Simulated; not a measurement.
## Cl_S-Pd_Zn in ZnS (F-43m), charge 0

Aim: the structure, spin and electronic states of Cl_S-Pd_Zn in ZnS (F-43m) with charge 0. The model is a cell of 54 host atoms with 1 S and 1 Zn taken out and 1 Cl and 1 Pd put in.

Calculated with an electronic-structure code; plane-wave PAW DFT, r2SCAN; relaxation and single points of a defect supercell.

### 1. The starting structure

The cell holds 54 atoms: 26 Zn, 26 S, 1 Cl and 1 Pd. Its edges and angles: a = 11.435 Å, b = 11.435 Å, c = 11.435 Å, α = 60.0°, β = 60.0°, γ = 60.0°. It derives from ZnS (space group F-43m). Nearest the centre at fractional (0.292, 0.625, 0.625): Cl10 at 1.17 Å, Pd35 at 1.17 Å, S16 at 2.94 Å, S12 at 2.94 Å, Zn33 at 2.94 Å, Zn17 at 2.94 Å, Zn29 at 2.94 Å, S28 at 2.94 Å.

Screening for the image-charge correction: ε∞ = 6.09, ε0 = 9.21, computed on the host (DFPT, PBEsol, on the r2SCAN cell), and a cell off the functional's own equilibrium shifts the ionic part.

The cell's shortest repeat is 11.4 Å.

The run is spin-polarised, with the moment locked to 1 μB.

### 2. Relaxing the atoms, r2SCAN

Each atom starts 0.05 Å or so off its site in a random direction: a symmetric start keeps its symmetry, and would miss off-centre moves and Jahn–Teller distortions. Forces are taken at one point at (¼, ¼, ¼). The electron count is odd, so at least one spin is unpaired; this run locks the moment at 1 μB.

Input file q0_M1.relax/input.yaml:

```yaml
crystal:
  lattice:
    - [0.0, 8.08548368, 8.08548368]
    - [8.08548368, 0.0, 8.08548368]
    - [8.08548368, 8.08548368, 0.0]
  atoms:
    - { symbol: Zn, position: [0.0, 0.0, 0.0] }
    - { symbol: S, position: [0.25, 0.25, 0.25] }
    - { symbol: Zn, position: [0.0, 0.0, 0.33333333] }
    - { symbol: S, position: [0.25, 0.25, 0.58333333] }
    - { symbol: Zn, position: [0.0, 0.0, 0.66666667] }
    - { symbol: S, position: [0.25, 0.25, 0.91666667] }
    - { symbol: Zn, position: [0.0, 0.33333333, 0.0] }
    - { symbol: S, position: [0.25, 0.58333333, 0.25] }
    - { symbol: Zn, position: [0.0, 0.33333333, 0.33333333] }
    - { symbol: Cl, position: [0.25, 0.58333333, 0.58333333] }
    - { symbol: Zn, position: [0.0, 0.33333333, 0.66666667] }
    - { symbol: S, position: [0.25, 0.58333333, 0.91666667] }
    - { symbol: Zn, position: [0.0, 0.66666667, 0.0] }
    - { symbol: S, position: [0.25, 0.91666667, 0.25] }
    - { symbol: Zn, position: [0.0, 0.66666667, 0.33333333] }
    - { symbol: S, position: [0.25, 0.91666667, 0.58333333] }
    - { symbol: Zn, position: [0.0, 0.66666667, 0.66666667] }
    - { symbol: S, position: [0.25, 0.91666667, 0.91666667] }
    - { symbol: Zn, position: [0.33333333, 0.0, 0.0] }
    - { symbol: S, position: [0.58333333, 0.25, 0.25] }
    - { symbol: Zn, position: [0.33333333, 0.0, 0.33333333] }
    - { symbol: S, position: [0.58333333, 0.25, 0.58333333] }
    - { symbol: Zn, position: [0.33333333, 0.0, 0.66666667] }
    - { symbol: S, position: [0.58333333, 0.25, 0.91666667] }
    - { symbol: Zn, position: [0.33333333, 0.33333333, 0.0] }
    - { symbol: S, position: [0.58333333, 0.58333333, 0.25] }
    - { symbol: Zn, position: [0.33333333, 0.33333333, 0.33333333] }
    - { symbol: S, position: [0.58333333, 0.58333333, 0.58333333] }
    - { symbol: Zn, position: [0.33333333, 0.33333333, 0.66666667] }
    - { symbol: S, position: [0.58333333, 0.58333333, 0.91666667] }
    - { symbol: Zn, position: [0.33333333, 0.66666667, 0.0] }
    - { symbol: S, position: [0.58333333, 0.91666667, 0.25] }
    - { symbol: Zn, position: [0.33333333, 0.66666667, 0.33333333] }
    - { symbol: S, position: [0.58333333, 0.91666667, 0.58333333] }
    - { symbol: Pd, position: [0.33333333, 0.66666667, 0.66666667] }
    - { symbol: S, position: [0.58333333, 0.91666667, 0.91666667] }
    - { symbol: Zn, position: [0.66666667, 0.0, 0.0] }
    - { symbol: S, position: [0.91666667, 0.25, 0.25] }
    - { symbol: Zn, position: [0.66666667, 0.0, 0.33333333] }
    - { symbol: S, position: [0.91666667, 0.25, 0.58333333] }
    - { symbol: Zn, position: [0.66666667, 0.0, 0.66666667] }
    - { symbol: S, position: [0.91666667, 0.25, 0.91666667] }
    - { symbol: Zn, position: [0.66666667, 0.33333333, 0.0] }
    - { symbol: S, position: [0.91666667, 0.58333333, 0.25] }
    - { symbol: Zn, position: [0.66666667, 0.33333333, 0.33333333] }
    - { symbol: S, position: [0.91666667, 0.58333333, 0.58333333] }
    - { symbol: Zn, position: [0.66666667, 0.33333333, 0.66666667] }
    - { symbol: S, position: [0.91666667, 0.58333333, 0.91666667] }
    - { symbol: Zn, position: [0.66666667, 0.66666667, 0.0] }
    - { symbol: S, position: [0.91666667, 0.91666667, 0.25] }
    - { symbol: Zn, position: [0.66666667, 0.66666667, 0.33333333] }
    - { symbol: S, position: [0.91666667, 0.91666667, 0.58333333] }
    - { symbol: Zn, position: [0.66666667, 0.66666667, 0.66666667] }
    - { symbol: S, position: [0.91666667, 0.91666667, 0.91666667] }
  host:
    repeats: [3, 3, 3]
    atoms:
      - { symbol: Zn, position: [0.0, 0.0, 0.0] }
      - { symbol: S, position: [0.75, 0.75, 0.75] }
basis:
  ecutwfc: 500
  xc_grid: 2
hamiltonian:
  xc: r2scan
  pseudopotentials: { kind: paw, paw: { folder: soft_1 } }
kpoints:
  mp_grid: { grid: [1, 1, 1], shift: [0.25, 0.25, 0.25] }
magnetization:
  spin_polarized: true
  initial_magnetization: 1
  spin_locking: { lock_magnetization: hard }
scf:
  occupations: { method: fixed }
  max_iter: 100
output:
  forces: true
  charged_corrections:
    epsilon: 6.09
    static_epsilon: 9.21
    defect_position: [0.291667, 0.625, 0.625]
relax:
  f_tol: 0.02
  max_steps: 80
  random_displacement: { amplitude: 0.05, seed: 3511 }
checkpoint:
  write: "../q0_M1.relax.run"
  compress: false
  write_wavefunctions: true
  write_every: 100000
```

On the command line:

```
$ dft run input.yaml --threads 4 --pin off --max-ram 15073MiB --backend cpu --events-out ev --progress --plain --runs-dir out
```

Numbers of over 12 decimals in the logs are rounded to 6 here.

Output:

```text
[... repeated set-up lines and file paths are left out, and long positions are rounded to six places ...]
Warning: This run holds its total moment fixed (magnetization.spin_locking.lock_magnetization: hard) and mixes its density by anderson or broyden (scf.mixing.algorithm, typed or taken by auto). [...]
Engine: dft, aarch64-unknown-linux-gnu
Pseudopotentials: kind: paw
Pseudopotential: Zn, paw, valence charge 12, recommended cutoff 500 eV (meta_gga), soft_1/Zn.paw
Pseudopotential: S, paw, valence charge 6, recommended cutoff 500 eV (meta_gga), soft_1/S.paw
Pseudopotential: Cl, paw, valence charge 7, recommended cutoff 500 eV (meta_gga), soft_1/Cl.paw
Pseudopotential: Pd, paw, valence charge 18, recommended cutoff 500 eV (meta_gga), soft_1/Pd.paw
Functional definition: r2SCAN
  parameter k0 = 0.174
  parameter k1 = 0.065
  parameter a1 = 4.9479
  exchange = r2scan_x(k0 = k0, k1 = k1, a1 = a1)
  correlation = r2scan_c
Crystal: 54 atoms, lattice volume = 1057.178 Å³
Basis set: ecut = 500 eV, 26813 PW (Γ), exchange–correlation on 180×180×180 points (8 copies of the dense FFT grid, shifted against one another)
Bands: 301, of which v1, the nominal top of the filled ones, is band 247 counted from 1 (246 counted from 0)
Symmetry: 1 space group operations
k-points: 1
Non-local potential: Zn, projectors of the file, l = 0: 2, l = 1: 2, l = 2: 3, l = 3: 1
Non-local potential: S, projectors of the file, l = 0: 2, l = 1: 2, l = 2: 1
Non-local potential: Cl, projectors of the file, l = 0: 2, l = 1: 2, l = 2: 1
Non-local potential: Pd, projectors of the file, l = 0: 2, l = 1: 2, l = 2: 2, l = 3: 1
PAW form: soft (Blöchl's): semilocal exchange-correlation on the pseudo side does not see the compensation charge
PAW frozen core: Zn, regenerated for the run's functional (the file was generated under x = pbe(κ = 0.804, μ = 0.219515), c = pbe(β = 0.066725))
PAW frozen core: S, regenerated for the run's functional (the file was generated under x = pbe(κ = 0.804, μ = 0.219515), c = pbe(β = 0.066725))
PAW frozen core: Cl, regenerated for the run's functional (the file was generated under x = pbe(κ = 0.804, μ = 0.219515), c = pbe(β = 0.066725))
PAW frozen core: Pd, regenerated for the run's functional (the file was generated under x = pbe(κ = 0.804, μ = 0.219515), c = pbe(β = 0.066725))
PAW one-centre angular grid: Zn, 590 points (default); XC on 160 Gauss nodes
PAW one-centre angular grid: S, 302 points (default); XC on 160 Gauss nodes
PAW one-centre angular grid: Cl, 302 points (default); XC on 160 Gauss nodes
PAW one-centre angular grid: Pd, 590 points (default); XC on 160 Gauss nodes
Initial density: superposition of atomic densities (chi_scale 0.1, normalization cell, long waves kept (reshape's long-wave potential 0.38 eV rms))
Starting moments: Σ|m| = 1 μB on 54 of 54 sites
Initial wavefunctions: pseudopotential atomic-orbital guess
Functional: x = r2scan, c = r2scan; τ floored in thin density (d = 2e-4 eV/Å³)
SCF iter   1: F=—  HF=-118149.466377 eV  |F-HF|=—  |Δ(HF+E_count)|=         —  Δρ=5.39e-2 (↑5.28e-2 ↓5.39e-2)  dr2=2.91e2  dr2_τ=1.45e0  dr2_m=1.88e-2  M=1.000 μB ∫|m|=1.004 μB  β_m=1.20  ethr=3.10e-3  ⟨swp⟩=5.0  Hψ=2242  notcnv=0  defer=84
preconditioner: auto → Resta (q_TF=auto, 2.403 Å⁻¹)  ε∞=5.4  [insulator: Δε(μ)=0.080 eV  Ē_g=11.940 eV  n_scr=258 (ndim 8)  ℏωp=25.2 eV  f_vac=0.000  ε∞_Penn≈5.4]
spin=Collinear: Resta preconditioning applied to the charge; magnetization (m = ρ↑ − ρ↓) channel mixes plain (no charge-response kernel on spin).
SCF iter   2: F=—  HF=-118140.985768 eV  |F-HF|=—  |Δ(HF+E_count)|=    8.48e0  Δρ=2.72e-2 (↑2.72e-2 ↓2.60e-2)  dr2=3.57e1  dr2_τ=1.80e0  dr2_m=2.51e-2  M=1.000 μB ∫|m|=1.062 μB  β_m=1.20  ethr=3.10e-3  ⟨swp⟩=3.5  Hψ=1349  notcnv=0  defer=101  κ⁻¹=1.0e0(r=1)
SCF iter   3: F=—  HF=-118136.769662 eV  |F-HF|=—  |Δ(HF+E_count)|=    4.22e0  Δρ=1.70e-2 (↑1.70e-2 ↓1.54e-2)  dr2=1.30e1  dr2_τ=5.70e-2  dr2_m=5.55e-2  M=1.000 μB ∫|m|=1.146 μB  β_m=1.20  ethr=3.10e-3  ⟨swp⟩=2.5  Hψ=1159  notcnv=0  defer=103  κ⁻¹=5.7e-3(r=2)
SCF iter   4: F=—  HF=-118135.099335 eV  |F-HF|=—  |Δ(HF+E_count)|=    1.67e0  Δρ=7.93e-3 (↑7.41e-3 ↓7.93e-3)  dr2=2.55e0  dr2_τ=1.58e-2  dr2_m=2.80e-2  M=1.000 μB ∫|m|=1.280 μB  β_m=1.20  ethr=2.63e-3  ⟨swp⟩=3.5  Hψ=1173  notcnv=0  defer=105  κ⁻¹=2.2e-3(r=3)
SCF iter   5: F=—  HF=-118135.056530 eV  |F-HF|=—  |Δ(HF+E_count)|=   4.28e-2  Δρ=5.53e-3 (↑5.53e-3 ↓4.95e-3)  dr2=1.40e0  dr2_τ=8.28e-3  dr2_m=3.87e-3  M=1.000 μB ∫|m|=1.209 μB  β_m=1.20  ethr=5.17e-4  ⟨swp⟩=3.0  Hψ=998  notcnv=0  defer=105  κ⁻¹=5.4e-4(r=4)
SCF iter   6: F=—  HF=-118135.035463 eV  |F-HF|=—  |Δ(HF+E_count)|=   2.11e-2  Δρ=1.99e-3 (↑1.69e-3 ↓1.99e-3)  dr2=1.28e-1  dr2_τ=1.22e-3  dr2_m=3.84e-3  M=1.000 μB ∫|m|=1.153 μB  β_m=1.20  ethr=2.85e-4  ⟨swp⟩=3.0  Hψ=1007  notcnv=0  defer=105  κ⁻¹=8.6e-5(r=5)
SCF iter   7: F=—  HF=-118135.052819 eV  |F-HF|=—  |Δ(HF+E_count)|=   1.74e-2  Δρ=1.37e-3 (↑1.28e-3 ↓1.37e-3)  dr2=5.69e-2  dr2_τ=2.56e-4  dr2_m=8.72e-4  M=1.000 μB ∫|m|=1.154 μB  β_m=1.20  ethr=2.60e-5  ⟨swp⟩=3.0  Hψ=1159  notcnv=0  defer=105  κ⁻¹=3.4e-5(r=6)
SCF iter   8: F=—  HF=-118135.055739 eV  |F-HF|=—  |Δ(HF+E_count)|=   2.92e-3  Δρ=9.98e-4 (↑7.38e-4 ↓9.98e-4)  dr2=1.84e-2  dr2_τ=1.36e-4  dr2_m=6.82e-4  M=1.000 μB ∫|m|=1.163 μB  β_m=1.20  ethr=1.15e-5  ⟨swp⟩=2.5  Hψ=1004  notcnv=0  defer=105  κ⁻¹=1.1e-5(r=7)
SCF iter   9: F=—  HF=-118135.056824 eV  |F-HF|=—  |Δ(HF+E_count)|=   1.08e-3  Δρ=8.33e-4 (↑5.66e-4 ↓8.33e-4)  dr2=1.05e-2  dr2_τ=5.32e-5  dr2_m=2.26e-4  M=1.000 μB ∫|m|=1.162 μB  β_m=1.20  ethr=3.73e-6  ⟨swp⟩=3.0  Hψ=1005  notcnv=0  defer=105  κ⁻¹=1.8e-6(r=8)
SCF iter  10: F=—  HF=-118135.056944 eV  |F-HF|=—  |Δ(HF+E_count)|=   1.20e-4  Δρ=5.04e-4 (↑4.36e-4 ↓5.04e-4)  dr2=5.04e-3  dr2_τ=2.46e-5  dr2_m=3.73e-5  M=1.000 μB ∫|m|=1.161 μB  β_m=1.20  ethr=2.12e-6  ⟨swp⟩=2.5  Hψ=1004  notcnv=0  defer=105  κ⁻¹=2.6e-5(r=8)
SCF iter  11: F=—  HF=-118135.057821 eV  |F-HF|=—  |Δ(HF+E_count)|=   8.77e-4  Δρ=2.05e-4 (↑2.01e-4 ↓2.05e-4)  dr2=7.46e-4  dr2_τ=1.79e-5  dr2_m=1.54e-4  M=1.000 μB ∫|m|=1.163 μB  β_m=1.20  ethr=1.02e-6  ⟨swp⟩=2.5  Hψ=1101  notcnv=0  defer=105  κ⁻¹=1.5e-5(r=8)
SCF iter  12: F=—  HF=-118135.058853 eV  |F-HF|=—  |Δ(HF+E_count)|=   1.03e-3  Δρ=3.19e-4 (↑8.12e-5 ↓3.19e-4)  dr2=5.78e-4  dr2_τ=1.75e-5  dr2_m=2.13e-4  M=1.000 μB ∫|m|=1.161 μB  β_m=1.20  ethr=1.51e-7  ⟨swp⟩=3.0  Hψ=1246  notcnv=0  defer=105  κ⁻¹=4.3e-5(r=8)
[...]
relax step   8: F+E_penalty+E_count = -118136.41215993 eV  Δ(F+E_penalty+E_count) = +7.890e-5 eV  max|allowed force component| = 6.677e-2 eV/Å  Δτ_max = 0.0488 Å  (8 SCF iters, dr2 threshold 2.90e-6 eV, rejected (line search))
relax step   9: F+E_penalty+E_count = -118136.41404266 eV  Δ(F+E_penalty+E_count) = -1.804e-3 eV  max|allowed force component| = 2.657e-2 eV/Å  Δτ_max = 0.0244 Å  (10 SCF iters, accepted)
SCF iter   1: F=—  HF=-118136.412520 eV  |F-HF|=—  |Δ(HF+E_count)|=         —  Δρ=1.22e-4 (↑7.12e-5 ↓1.22e-4)  dr2=2.13e-4  dr2_τ=3.16e-4  dr2_m=2.20e-5  M=1.000 μB ∫|m|=1.164 μB  β_m=1.20  ethr=3.64e-7  ⟨swp⟩=5.0  Hψ=1517  notcnv=0  defer=105
SCF iter   2: F=—  HF=-118136.413525 eV  |F-HF|=—  |Δ(HF+E_count)|=   1.00e-3  Δρ=6.32e-5 (↑6.30e-5 ↓6.32e-5)  dr2=1.10e-4  dr2_τ=4.73e-7  dr2_m=9.05e-7  M=1.000 μB ∫|m|=1.164 μB  β_m=1.20  ethr=4.32e-8  ⟨swp⟩=3.0  Hψ=1156  notcnv=0  defer=105  κ⁻¹=1.0e0(r=1)
SCF iter   3: F=—  HF=-118136.413516 eV  |F-HF|=—  |Δ(HF+E_count)|=   8.44e-6  Δρ=4.48e-5 (↑4.23e-5 ↓4.48e-5)  dr2=4.83e-5  dr2_τ=2.55e-7  dr2_m=1.03e-7  M=1.000 μB ∫|m|=1.164 μB  β_m=1.20  ethr=2.23e-8  ⟨swp⟩=2.0  Hψ=991  notcnv=0  defer=101  κ⁻¹=3.9e-2(r=2)
SCF iter   4: F=—  HF=-118136.414220 eV  |F-HF|=—  |Δ(HF+E_count)|=   7.04e-4  Δρ=1.46e-5 (↑1.46e-5 ↓1.33e-5)  dr2=4.40e-6  dr2_τ=4.02e-8  dr2_m=7.01e-8  M=1.000 μB ∫|m|=1.164 μB  β_m=1.20  ethr=9.80e-9  ⟨swp⟩=2.0  Hψ=994  notcnv=0  defer=101  κ⁻¹=2.8e-3(r=3)
SCF iter   5: F=—  HF=-118136.414222 eV  |F-HF|=—  |Δ(HF+E_count)|=   1.73e-6  Δρ=7.24e-6 (↑7.24e-6 ↓6.10e-6)  dr2=1.50e-6  dr2_τ=7.77e-9  dr2_m=1.93e-8  M=1.000 μB ∫|m|=1.164 μB  β_m=1.20  ethr=8.93e-10  ⟨swp⟩=2.0  Hψ=994  notcnv=0  defer=101  κ⁻¹=1.5e-3(r=4)
SCF iter   6: F=—  HF=-118136.414222 eV  |F-HF|=—  |Δ(HF+E_count)|=   2.74e-7  Δρ=3.12e-6 (↑3.12e-6 ↓2.75e-6)  dr2=3.68e-7  dr2_τ=2.39e-9  dr2_m=4.34e-9  M=1.000 μB ∫|m|=1.164 μB  β_m=1.20  ethr=3.04e-10  ⟨swp⟩=2.0  Hψ=994  notcnv=0  defer=101  κ⁻¹=2.5e-4(r=5)
SCF iter   7: F=—  HF=-118136.414222 eV  |F-HF|=—  |Δ(HF+E_count)|=   5.64e-8  Δρ=1.79e-6 (↑1.79e-6 ↓1.33e-6)  dr2=7.59e-8  dr2_τ=7.60e-10  dr2_m=1.97e-9  M=1.000 μB ∫|m|=1.164 μB  β_m=1.20  ethr=2.03e-11  ⟨swp⟩=3.0  Hψ=2092  notcnv=0  κ⁻¹=5.2e-5(r=6)
SCF iter   8: F=-118136.414222 eV  HF=-118136.414222 eV  |F-HF|=5.34e-9  |Δ(HF+E_count)|=   3.18e-8  Δρ=9.54e-7 (↑9.54e-7 ↓8.61e-7)  dr2=2.74e-8  dr2_τ=2.08e-10  dr2_m=3.22e-10  M=1.000 μB ∫|m|=1.164 μB  ethr=1.54e-11  ⟨swp⟩=4.0  Hψ=1598  notcnv=0
SCF 10 converged in 8 iterations: F = -118136.414222 eV  dr2 = 2.74e-8
relax step  10: F+E_penalty+E_count = -118136.41422242 eV  Δ(F+E_penalty+E_count) = -1.798e-4 eV  max|allowed force component| = 5.441e-3 eV/Å  Δτ_max = 0.0049 Å  (8 SCF iters, accepted)
NSCF: frozen V_eff on 1 k-points
the band table was solved once a step of the walk had ended and its energy, with any forces and stress, was formed, with the checks that follow a solve (2642 applications of the Hamiltonian). They found nothing against the state; [...]
iter 1 solved again at ethr=5.56e-12 eV; its pass at ethr=3.10e-3 eV (dr2=2.74e-8 eV) is discarded
SCF iter   1: F=—  HF=-118136.414222 eV  |F-HF|=—  |Δ(HF+E_count)|=         —  Δρ=9.54e-7 (↑9.54e-7 ↓8.61e-7)  dr2=2.73e-8  dr2_τ=2.08e-10  dr2_m=3.23e-10  M=1.000 μB ∫|m|=1.164 μB  β_m=1.20  ethr=5.56e-12  ⟨swp⟩=1.5  Hψ=1921  notcnv=0
SCF iter   2: F=-118136.414222 eV  HF=-118136.414222 eV  |F-HF|=2.49e-9  |Δ(HF+E_count)|=   5.68e-9  Δρ=6.69e-7 (↑6.69e-7 ↓6.33e-7)  dr2=1.72e-8  dr2_τ=8.67e-11  dr2_m=7.32e-11  M=1.000 μB ∫|m|=1.164 μB  ethr=5.55e-12  ⟨swp⟩=3.0  Hψ=1349  notcnv=0
SCF 11 converged in 2 iterations: F = -118136.414222 eV  dr2 = 1.72e-8
NSCF: frozen V_eff on 1 k-points
the band table was solved once a step of the walk had ended and its energy, with any forces and stress, was formed, with the checks that follow a solve (1827 applications of the Hamiltonian). They found nothing against the state; [...]
SCF converged after 2 iterations
Stability not checked: this state was not tested for a lower state beside it, because the mixer in use, unlike msr1, does not test its closes by its own steps (another_mixer; see scf.mixing.algorithm and scf.lower_state_search)
Magnetization: 1.0000 μB (247.0000 up, 246.0000 down)
Absolute magnetization: 1.1648 μB (∫|ρ↑−ρ↓|, with the PAW one-centre terms)
Spin contamination: 0.0040 ħ² per cell (⟨S²⟩ above its minimum at these occupations)
Per-site moments (μB) at R_I (Å): [(-3.949276337578565e-6, 0.958823), (0.019457, 0.958252), (1.688476396258397e-5, 0.956400), [... 51 left out ...]
Free energy (F): -118136.414222 eV
Harris-Foulkes:  -118136.414222 eV  (|F-HF|=2.49e-9)
Internal energy: -118136.414222 eV  (E = F + TS)
E sigma→0 (E₀):  -118136.414222 eV
Fermi energy:    6.620781 (↑ 6.620781, ↓ 6.567482) eV
--- Per-component energies (eV) ---
  E_band       = -375.001298
  E_kinetic    = 7165.622888
  E_local      = -62403.373266  (includes V_loc(G=0)·N_el)
  E_nonlocal   = 22786.971098
  E_hartree    = 23957.007199
  E_xc         = -4238.437706
  E_vxc        = -3972.420807  (∫ρ·V_xc dr)
  E_paw        = -70371.166217  (= ΣΔE_a)
  E_vpaw       = -12063.846430  (= ΣTr[D̂ρ^β])
  E_aug_tail   = 0.002007  (compensation charges beyond the density's cutoff)
  E_vtau       = 198.028879  (kinetic-family band-sum trace: ∫τ·v_τ [+ j·A + Jᵃ·Aᵃ] dr)
  E_ewald      = -35024.849763
  E_core_change = -8.190463  (= ΣΔE_core)
  E_smearing   = -0.000000  (= −TS)
  E_closure    = -0.000000  (closes the sum)
  Σ components = -118136.414222   (vs F -118136.414222, Δ=0.00e0)
--- Forces (eV/Å), atoms counted from 1 ---
  atom   1  Zn    -0.00040046    -0.00078493    -0.00112169
  atom   2  S      0.00034925     0.00037436    -0.00167088
  [... 2 atoms left out ...]
  atom   5  Zn    -0.00212871     0.00053639    -0.00092813
  [... 4 atoms left out ...]
  atom  10  Cl    -0.00059514    -0.00012434     0.00005718
  [... 1 atom left out ...]
  atom  12  S      0.00165469    -0.00127280    -0.00421330
  atom  13  Zn     0.00043152     0.00136799    -0.00004237
  [... 2 atoms left out ...]
  atom  16  S     -0.00075695     0.00132551    -0.00543859
  atom  17  Zn    -0.00033136     0.00149227    -0.00004352
  [... 10 atoms left out ...]
  atom  28  S     -0.00028065    -0.00280140    -0.00088039
  atom  29  Zn     0.00338653     0.00175884     0.00303041
  [... 3 atoms left out ...]
  atom  33  Zn     0.00080058     0.00256745    -0.00000965
  [... 1 atom left out ...]
  atom  35  Pd    -0.00158375    -0.00233174     0.00087951
  [... 19 atoms left out ...]
  max |Σ_I F_I| component: 7.07e-4 eV/Å
--- Band table (eV) ---
  k-point 0 ↑: bands = ["-79.2700", "-44.5549", "-44.4363", "-43.6680", [... 293 left out ...] "12.9598", "13.0406", "13.0596", "13.1230"]
  k-point 0 ↓: bands = ["-78.6881", "-43.7286", "-43.6759", "-43.4673", [... 293 left out ...] "12.9924", "13.0443", "13.0730", "13.1301"]
--- Relaxed structure (10 steps of the walk, 8 accepted, 0 SCFs on fresh bases) ---
  F+E_penalty+E_count = -118136.41422242 eV   max|allowed force component| = 5.441e-3 eV/Å
  atoms:
    - { symbol: Zn, position: [-0.001072, 0.000250, 0.000374] }
    - { symbol: S, position: [0.250900, 0.245507, 0.253259] }
    [... 2 atoms left out ...]
    - { symbol: Zn, position: [0.007822, -0.005208, 0.668088] }
    [... 4 atoms left out ...]
    - { symbol: Cl, position: [0.244735, 0.576482, 0.578707] }
    [... 1 atom left out ...]
    - { symbol: S, position: [0.230022, 0.583636, 0.940179] }
    - { symbol: Zn, position: [-0.012360, 0.672264, 0.004771] }
    [... 2 atoms left out ...]
    - { symbol: S, position: [0.254953, 0.905879, 0.588973] }
    - { symbol: Zn, position: [-0.016983, 0.672279, 0.671776] }
    [... 10 atoms left out ...]
    - { symbol: S, position: [0.606477, 0.583518, 0.563915] }
    - { symbol: Zn, position: [0.338253, 0.314632, 0.672247] }
    [... 3 atoms left out ...]
    - { symbol: Zn, position: [0.337812, 0.672257, 0.316954] }
    [... 1 atom left out ...]
    - { symbol: Pd, position: [0.369376, 0.655577, 0.703149] }
    [... 19 atoms left out ...]
```

The job ended after 12 min (4 threads of Arm Neoverse V2, shared host; peak memory 5 GiB; 48 min of CPU time).

Relaxation path:

```csv
step,energy less that of the first step (eV),largest force component (eV/Å)
1,0.0000,1.2507
2,-0.8439,0.6713
3,-1.1965,0.2063
4,-1.2792,0.3246
5,-1.3362,0.1986
6,-1.3326,0.2007
7,-1.3521,0.1034
8,-1.3520,0.0668
9,-1.3539,0.0266
10,-1.3541,0.0054
```

Relaxation steps 6, 8 were tried and not accepted.

The atoms that moved most (Å, from the sites as typed, ahead of the random displacement, the mean shift of all atoms taken out):

```csv
atom,dx,dy,dz,length
Pd35,0.201,0.583,0.202,0.649
S28,-0.160,0.027,0.189,0.249
S12,0.188,0.025,-0.159,0.247
Zn29,-0.111,0.081,-0.111,0.177
Cl10,-0.098,-0.083,-0.097,0.161
Zn33,-0.092,-0.100,0.082,0.158
Zn17,0.082,-0.099,-0.091,0.158
Zn51,-0.055,-0.064,0.080,0.116
```

The largest force component ends at 0.0054 eV/Å, within the tolerance of 0.02 eV/Å. The energy fell by 1.35 eV, counted from the randomly displaced start.

The atoms nearest to the centre after the run:

```csv
atom,distance (Å)
Cl10,1.323
Pd35,1.768
S16,2.857
Zn33,3.082
Zn17,3.087
Zn29,3.107
S28,3.127
S12,3.130
```

(Continued in part 2 of 2.)

[Logs are printed without paths, hosts, clocks, repeated set-up lines and the standing remarks that a program may print on its own settings, such as how far it seeks lower states.]

[Hosts, paths, dates, database ids (printed as entryN), source tags and the programs' standing remarks are cut or masked in the printed files.]

[A defect's name tells the site on which it was built; relaxed atoms can leave that site.]

[For some hosts the program warned that the k-mesh of the response run may be too coarse for force constants and the static dielectric constant; such warnings are not shown here.]
